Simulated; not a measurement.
# Lu_Sr (−1) in a 54-atom cell of SrO (Fm-3m), part 2 of 2

Aim: the structure, spin and electronic states of Lu_Sr in SrO (Fm-3m) with charge −1. The model is a cell of 54 host atoms with 1 Sr taken out and 1 Lu put in.

Plane-wave PAW DFT, r2SCAN; relaxation and single points of a defect supercell at fixed charge in a uniform background.

So far: The structure; Relaxation, r2SCAN.

## 3. Single point

Level of this step: plane-wave PAW DFT, r2SCAN; single point of a charged defect supercell on the structure relaxed with r2SCAN; PAW set soft_1.

The relaxed structure is kept and the sampling changed to a 2×2×2 shifted mesh. This run also reports how far each state near the gap is spread, and the spin density at the nuclei.

The sampling is now a 2×2×2 shifted mesh.

Contents of qm1_M2.point/input.yaml:

```yaml
crystal:
  checkpoint: "../qm1_M2.relax.run"
  host: checkpoint
total_charge: -1
basis:
  ecutwfc: 500
  xc_grid: 2
hamiltonian:
  xc: r2scan
  pseudopotentials: { kind: paw, paw: { folder: soft_1 } }
kpoints:
  mp_grid: { grid: [2, 2, 2], shift: [0.5, 0.5, 0.5] }
magnetization:
  spin_polarized: true
  initial_magnetization: 2
  spin_locking: { lock_magnetization: hard }
scf:
  occupations: { method: fermi_dirac, width: 0.01 }
  max_iter: 100
output:
  forces: true
  eigenvalues: true
  charged_corrections:
    epsilon: 3.86
    static_epsilon: 21.43
    defect_position: [0.5, 0.5, 0.5]
  eigenstates: { localisation: true }
  populations: true
  efg: {}
  band_densities: [{ bands: [v1, v1] }, { bands: [c1, c1] }]
  write_density: true
  write_potential: true
  volumetric_format: npy
checkpoint:
  read: "../qm1_M2.relax.run"
  write: "../qm1_M2.point.run"
  compress: false
  write_wavefunctions: false
  write_every: 100000
```

On the command line:

```bash
> dft run input.yaml --threads 4 --pin off --max-ram 15073MiB --backend cpu --events-out ev --progress --plain --runs-dir out
```

Numbers of over 12 decimals in the logs are rounded to 6 here.

The program printed:

```text
[...]
crystal.checkpoint: the structure is that of <dir>, a `relax` run, at its step 6: its result, under r2scan at a charge of -1 e; 54 atoms read, 0 with a starting moment; crystal.structure_sha256 for this input is
Lu: projections on atomic orbitals take those of the free atom [Kr 4d10] 4f14 5s2 5p6 5d1 6s2, of charge +0.00 (hamiltonian.pseudopotentials.projection_atoms); the dataset's partial waves leave at most 4.6e-5 of an orbital's norm unspanned inside its sphere
Sr, Lu: output.efg is read without spin–orbit coupling, which moves field gradients at and beside such atoms by some per cent and up to a factor of two; PAW files take it under magnetization.noncollinear and magnetization.spin_orbit
[...]
Crystal: 54 atoms, lattice volume = 927.516 Å³
Basis set: ecut = 500 eV, 23505 PW (Γ), exchange–correlation on 160×160×160 points (8 copies of the dense FFT grid, shifted against one another)
Bands: 279, of which v1, the nominal top of the filled ones, is band 224 counted from 1 (223 counted from 0)
Symmetry: 1 space group operations
[...]
k-points: 4 of 8 (time reversal used)
[...]
Stability of the state it starts from, as read at its close in the collinear treatment: not read, because the mixer in use, unlike msr1, does not test its closes by its own steps (another_mixer); its run was given moments
Starting moments: Σ|m| = 2 μB on 54 of 54 sites; this step starts from the density that it was given
[...]
SCF iter  10: F=-122607.907218 eV  HF=-122607.907218 eV  |F-HF|=3.29e-9  |Δ(HF+E_count)|=   2.85e-8  Δρ=8.63e-7 (↑8.60e-7 ↓8.63e-7)  dr2=1.36e-8  dr2_τ=3.46e-10  dr2_m=6.71e-11  M=2.000 μB ∫|m|=2.234 μB  ethr=1.02e-11  ⟨swp⟩=9.5  Hψ=14000  notcnv=0
SCF 1 converged in 10 iterations: F = -122607.907218 eV  dr2 = 1.36e-8
[...]
this state was not tested for a lower state beside it, because the mixer in use, unlike msr1, does not test its closes by its own steps (another_mixer; see scf.mixing.algorithm and scf.lower_state_search)
SCF converged after 10 iterations
Magnetization: 2.0000 μB (225.0000 up, 223.0000 down)
Absolute magnetization: 2.2238 μB (∫|ρ↑−ρ↓|, with the PAW one-centre terms)
[...]
Per-site moments (μB) at R_I (Å): [(0.016398, 1.062298), (-0.00347152, 1.060897), (0.016982, 1.064284), [... 51 left out ...]
Free energy (F): -122607.907218 eV
[...]
Internal energy: -122607.902434 eV  (E = F + TS)
E sigma→0 (E₀):  -122607.904826 eV
Entropy (-TS):   -0.004783 eV (-0.089 meV/atom)
Fermi energy:    11.900592 (↑ 12.172972, ↓ 9.581436) eV
[...]
--- Forces (eV/Å), atoms counted from 1 ---
  atom   1  Sr    -0.02390495    -0.01898958    -0.02808008
  atom   2  O     -0.01079705     0.00130987    -0.00424516
  [... 24 atoms left out ...]
  atom  27  Lu    -0.00401888    -0.00030745     0.00423320
  [... 1 atom left out ...]
  atom  29  Sr    -0.00163180    -0.00521114     0.07889707
  atom  30  O      0.01294092     0.00147576     0.00506651
  [... 2 atoms left out ...]
  atom  33  Sr    -0.00743913     0.06687610    -0.00546049
  atom  34  O      0.00062748     0.00504895     0.00897798
  [... 1 atom left out ...]
  atom  36  O     -0.00408420    -0.00816689    -0.01552081
  [... 8 atoms left out ...]
  atom  45  Sr     0.07342868    -0.00695940     0.00022770
  atom  46  O      0.00642643     0.00311093     0.01417853
  [... 1 atom left out ...]
  atom  48  O      0.00461035    -0.00595564    -0.00913453
  [... 3 atoms left out ...]
  atom  52  O     -0.00697545    -0.00701547    -0.00543282
  [... 2 atoms left out ...]
  max |Σ_I F_I| component: 1.16e-3 eV/Å
--- PAW observables at the nuclei: V_zz in 10²¹ V/m², potentials from the cell's mean, atoms counted from 1 ---
  [... 52 lines on atoms farther from the defect left out ...]
  atom  27  Lu V_zz =    -0.180127   η = 0.2798   by run symmetry: allowed
            electrostatic potential = -13871.835099 V   contact ρ = 7981580.175030 e/Å³   contact ρ_s (e/Å³): all electrons -0.242633, valence -0.232544
  [... 2 lines on atoms farther from the defect left out ...]
  atom  29  Sr V_zz =    +3.144424   η = 0.3854   by run symmetry: allowed
[...]
atom  30  O  V_zz =    +1.735071   η = 0.0064   by run symmetry: allowed
[...]
atom  33  Sr V_zz =    +3.141863   η = 0.4177   by run symmetry: allowed
[...]
atom  34  O  V_zz =    +1.746168   η = 0.0167   by run symmetry: allowed
[...]
atom  36  O  V_zz =    +1.744199   η = 0.0106   by run symmetry: allowed
[...]
atom  45  Sr V_zz =    +3.156608   η = 0.3851   by run symmetry: allowed
[...]
atom  46  O  V_zz =    +1.734438   η = 0.0116   by run symmetry: allowed
[...]
atom  48  O  V_zz =    +1.742393   η = 0.0162   by run symmetry: allowed
[...]
atom  52  O  V_zz =    +1.747184   η = 0.0068   by run symmetry: allowed
[...]
--- Charged-cell corrections in eV (Makov–Payne, q = -1.000 e, ε = 3.860 of the electrons, 21.430 with the ions) ---
[...]
E_corr1          = +0.552417  (monopole, q²α_M/2εL)
  F Makov-Payne    = n/a  (the rows are of the electrons' constant alone; dft place-levels tells what screens the charge)
[...]
--- Band table (eV; the first three rows and the last of 8) ---
[...]
[... further k-points left out ...]
--- Löwdin populations: 54 sites ---
  site symbol       q [e]    m [muB]
     0     Sr      8.3315     0.0018
     1      O      7.3641    -0.0066
  [... 24 atoms left out ...]
    26     Lu     24.2552     0.0869
  [... 1 atom left out ...]
    28     Sr      8.3180     0.0045
    29      O      7.2004    -0.0026
  [... 2 atoms left out ...]
    32     Sr      8.3180     0.0045
    33      O      7.2004    -0.0026
  [... 1 atom left out ...]
    35      O      7.2002    -0.0026
  [... 8 atoms left out ...]
    44     Sr      8.3180     0.0045
    45      O      7.2006    -0.0026
  [... 1 atom left out ...]
    47      O      7.2006    -0.0026
  [... 3 atoms left out ...]
    51      O      7.2004    -0.0026
  [... 2 atoms left out ...]
  spilling = 0.020666 (of n_electrons = 448.000000)
--- Band densities, each state counted as filled ---
  window                                       electrons  max residual (eV)  cut levels
  bands: [v1, v1]                    1.000000 + 1.000000             2.8e-4           0
  bands: [c1, c1]                    1.000000 + 1.000000             2.4e-4           0
```

Wall time 5.1 min (4 threads of Arm Neoverse V2, shared host); peak memory 6.7 GiB; 19 min of CPU time.

In the SCF lines HF is the Harris–Foulkes energy and dr2 the Hartree energy of the density residual, in eV; the loop may stop once dr2 is under the threshold and the program's other checks hold. Hψ counts applications of the Hamiltonian.

Under r2SCAN at a 2×2×2 shifted mesh the largest force component on this structure is 0.08 eV/Å.

From eigenstates.tsv, first k-point; energies on the run's zero. The participation number counts the atoms that a state is spread over, of 54; bands count from 0.

```tsv
spin	band	energy (eV)	occupation	participation	largest share on	share
down	217	7.429	1.00	20.9	O28	0.08
down	218	7.430	1.00	19.3	O18	0.08
down	219	7.439	1.00	16.5	O28	0.12
down	220	7.441	1.00	16.1	O28	0.12
down	221	7.532	1.00	23.7	O28	0.07
down	222	7.532	1.00	23.6	O28	0.07
down	223	11.859	0.00	47.5	Sr41	0.03
down	224	11.861	0.00	47.6	Sr5	0.03
down	225	11.931	0.00	48.0	Sr41	0.03
down	226	12.357	0.00	52.7	Sr17	0.02
down	227	12.364	0.00	48.4	Sr11	0.03
up	220	7.441	1.00	16.1	O28	0.12
up	221	7.534	1.00	23.7	O28	0.07
up	222	7.534	1.00	23.7	O28	0.07
up	223	11.755	1.00	47.2	Sr41	0.04
up	224	11.758	1.00	47.3	Sr5	0.04
up	225	11.847	1.00	47.4	Sr41	0.03
up	226	12.270	0.00	52.6	Sr17	0.02
up	227	12.292	0.00	48.2	Sr7	0.03
up	228	12.293	0.00	47.3	Sr21	0.03
up	229	12.294	0.00	47.4	Sr29	0.03
up	230	12.775	0.00	49.7	Sr39	0.03
```

Löwdin populations of the atoms near the centre, and their excess over far atoms of the same element, which can also hold differences between inequivalent host sites (the log counts sites from 0):

```tsv
atom	distance from the centre (Å)	electrons	excess
Lu27	0.01	24.255	-
O52	2.32	7.200	-0.172
O48	2.33	7.201	-0.171
O36	2.33	7.200	-0.172
O46	2.33	7.201	-0.171
O34	2.33	7.200	-0.172
O30	2.33	7.200	-0.172
Sr45	3.63	8.318	-0.013
```

The atoms' spheres hold 0.50 of the 2 μB, none over 0.03 μB.

Isotropic hyperfine couplings from the contact spin densities (Fermi contact term with core polarisation, no dipolar part), the largest:

```tsv
atom	isotope	distance from the centre (Å)	contact spin density (e/Å³)	A (MHz)
Lu27	175Lu	0.01	-0.243	-9.2
Sr41	87Sr	5.16	-0.185	2.7
Sr17	87Sr	5.17	-0.185	2.7
Sr5	87Sr	5.17	-0.185	2.7
Sr49	87Sr	5.16	-0.185	2.7
Sr13	87Sr	5.17	-0.185	2.7
Sr37	87Sr	5.17	-0.184	2.7
Sr3	87Sr	6.31	-0.125	1.8
Sr19	87Sr	6.32	-0.125	1.8
Sr51	87Sr	6.32	-0.125	1.8
```

Spin density in the ac plane at fractional y = 0.500, through the centre, with atoms of Sr and Lu within 0.45 Å of it.

Ten even steps from '0' (-0.84 × 1e-3 e/Å³) to '9' (5.59 × 1e-3 e/Å³), each cell a mean:
```
5555455666554455544444566544444
5566567666666556654445667665444
4565358876678723655445674356544
4565003765556720156544574004654
5568513764444564158654566302665
6667867974333469867765556666666
5666655664333345655555555566655
4566544443334443333345555445544
4567653333345554433334566544444
4468864333456787643333578755444
4554356543458866764333565456554
4565005964347844477433587004654
4556412774335764469643468401555
4455567764333468888644345666654
4444457764333345776544333468754
4444445665433333444433333456665
5555545555544444444333444456665
5667765555666677643334577677666
5675456655568757864334588568765
5565003665456720256444575005765
4456401675445652048765678402554
4445665665544566547766678755665
4444556665444455555556666655655
5544445665444444554445565544455
```
Columns run along a (10.9 Å), rows up along c (10.9 Å). Atoms in or near the plane, at fractional coordinates: Sr at (0.17, 0.17), Sr at (0.17, 0.50), Sr at (0.17, 0.83), Sr at (0.50, 0.17), Lu at (0.50, 0.50), Sr at (0.50, 0.83), Sr at (0.83, 0.17), Sr at (0.83, 0.50), Sr at (0.83, 0.83).

Valence density in the ac plane at fractional y = 0.500, through the centre, with atoms of Sr and Lu within 0.45 Å of it. It is the smooth field of the valence electrons, not physical close to the nuclei.

Ten steps, logarithmic in the rise over the least value, from '_' (0 e/Å³) to '@' (35 e/Å³), each cell a mean:
```
______________________________________________________________
____..::::..____________..::::::..____________::::::..________
____::--====--..________..--====--..________..--====--::______
____::========--..______..--======--..________::========::____
______::========::________::--======::..______..--======--..__
________::------::__________..------::..________..::------..__
__________........______________......______________......____
______________________________________________________________
______________________________________________________________
____..::::..____________..::--::..____________::::::..________
____::======--..________::==####++::________..--====--::______
____::========--..______..==%%@@@@++::________--========::____
______::========::________::**%%@@##--..______..--======--..__
________::------::__________::==++++--..________..::------..__
____________......______________......______________......____
______________________________________________________________
______________________________________________________________
____..::::..____________..::::::..__________..::::::..________
____::======--..________..--====--::________..--====--::______
____::========--..______..--======--..________--========::____
______::========::________::--======--..______..--======--..__
________::------::__________..------::..________..::------..__
__________........______________......______________......____
______________________________________________________________
```
Columns run along a (10.9 Å), rows up along c (10.9 Å). Atoms in or near the plane, at fractional coordinates: Sr at (0.17, 0.17), Sr at (0.17, 0.50), Sr at (0.17, 0.83), Sr at (0.50, 0.17), Lu at (0.50, 0.50), Sr at (0.50, 0.83), Sr at (0.83, 0.17), Sr at (0.83, 0.50), Sr at (0.83, 0.83).

Electrostatic potential energy in the ac plane at fractional y = 0.500, through the centre, with atoms of Sr and Lu within 0.45 Å of it. With pseudopotentials it is smooth inside the atoms' cores, unlike the true potential.

Ten even steps from '0' (-144 eV) to '9' (12 eV), each cell a mean:
```
9999999999999999999999999999999
9998899999999888999999998899999
9986347999999744799999984358999
9985002799999710169999983004899
9998401589999851048999997302799
9999876789999997668999999866899
9999999999999999999999999999999
9999999999999999999999999999999
9999999999999999999999999999999
9998899999999888999999998899999
9986347999998755789999974358999
9985002799999743469999983004899
9998411589999864458999997202799
9999876799999997778999999866899
9999999999999999999999999999999
9999999999999999999999999999999
9999999999999999999999999999999
9998899999999888999999998899999
9986347999999733689999974358999
9985002799999710169999983004899
9998401589999961038999997202799
9999876799999997668999999866899
9999999999999999999999999999999
9999999999999999999999999999999
```
Columns run along a (10.9 Å; values clipped at the 3rd and 97th percentile), rows up along c (10.9 Å). Atoms in or near the plane, at fractional coordinates: Sr at (0.17, 0.17), Sr at (0.17, 0.50), Sr at (0.17, 0.83), Sr at (0.50, 0.17), Lu at (0.50, 0.50), Sr at (0.50, 0.83), Sr at (0.83, 0.17), Sr at (0.83, 0.50), Sr at (0.83, 0.83).

From the caveats of place-levels on the r2SCAN run of this state at a 2×2×2 shifted mesh, each cut to its opening words:

- charge −1 (2 μB): it parts from the run at its places by a charge that spreads by about 3.4 Å along one vector (1.5 Å or more is wide), by its potential at epsilon 3.86, taken [...]
- charge −1 (2 μB): its alignment with the host at atomic sites is doubtful: the cell is too small to show whether the defect's potential has decayed: take a larger one
- charge −1 (2 μB): its moments are held at its close (magnetization.spin_locking), by a field of 0.269 eV a Bohr magneton, and its energy and levels are of the state that this [...]
- charge −1 (2 μB): flagged: stability check not made

## 4. Summary of results

```json
{
 "charge": "−1",
 "total moment": "2.00 μB, locked in the input",
 "energy over the lowest state of this charge, uncorrected": "0.32 eV",
 "energy gained in the first finished relaxation of this state as set up": "1.43 eV, from the randomly displaced start",
 "largest displacement from the ideal sites": "0.25 Å",
 "neighbours of Lu27": "O 2.33, O 2.33, O 2.33, O 2.33, O 2.33, O 2.33 Å",
 "move of Lu27 off its site": "0.00 Å",
 "states at the filling edge": "filled in part"
}
```

At charge −1 the cell relaxes by 1.43 eV from its start (a figure that depends in part on that start) in its first finished relaxation; after the last one (r2SCAN) atoms stand up to 0.25 Å from the ideal sites. place-levels (r2SCAN) holds charge −1 at 0 μB (lowest) and 2 μB (0.32 eV over the lowest), and puts (0/−1) at 3.86 eV (with band filling) above the valence top, with a gap of 3.80 eV. Another run of this charge, with another spin or start, lies 0.32 eV lower under r2SCAN at a 2×2×2 shifted mesh, so this is not the ground state. The energy fell by 1.426 eV from the randomly displaced start; against the sites as typed, O36 ends farthest off, by 0.25 Å, once the mean shift is taken out. Under r2SCAN at a 2×2×2 shifted mesh, some levels at the filling edge are filled in part, under a smearing of 0.01 eV. Under r2SCAN the spin or a carrier reads as spread out; as far as it is, those hyperfine couplings shrink as the cell grows and aren't those of a centre alone. Keep in mind: r2SCAN makes the gap too small and tends to spread out bound carriers; spin–orbit coupling, which can matter with heavy atoms, is left out.

[Logs are printed without paths, hosts, clocks, repeated set-up lines and the standing remarks that a program may print on its own settings, such as how far it seeks lower states.]

[Hosts, paths, dates, database ids (printed as entryN), source tags and the programs' standing remarks are cut or masked in the printed files.]

[A defect's name tells the site on which it was built; relaxed atoms can leave that site.]

[For some hosts the program warned that the k-mesh of the response run may be too coarse for force constants and the static dielectric constant; such warnings are not shown here.]
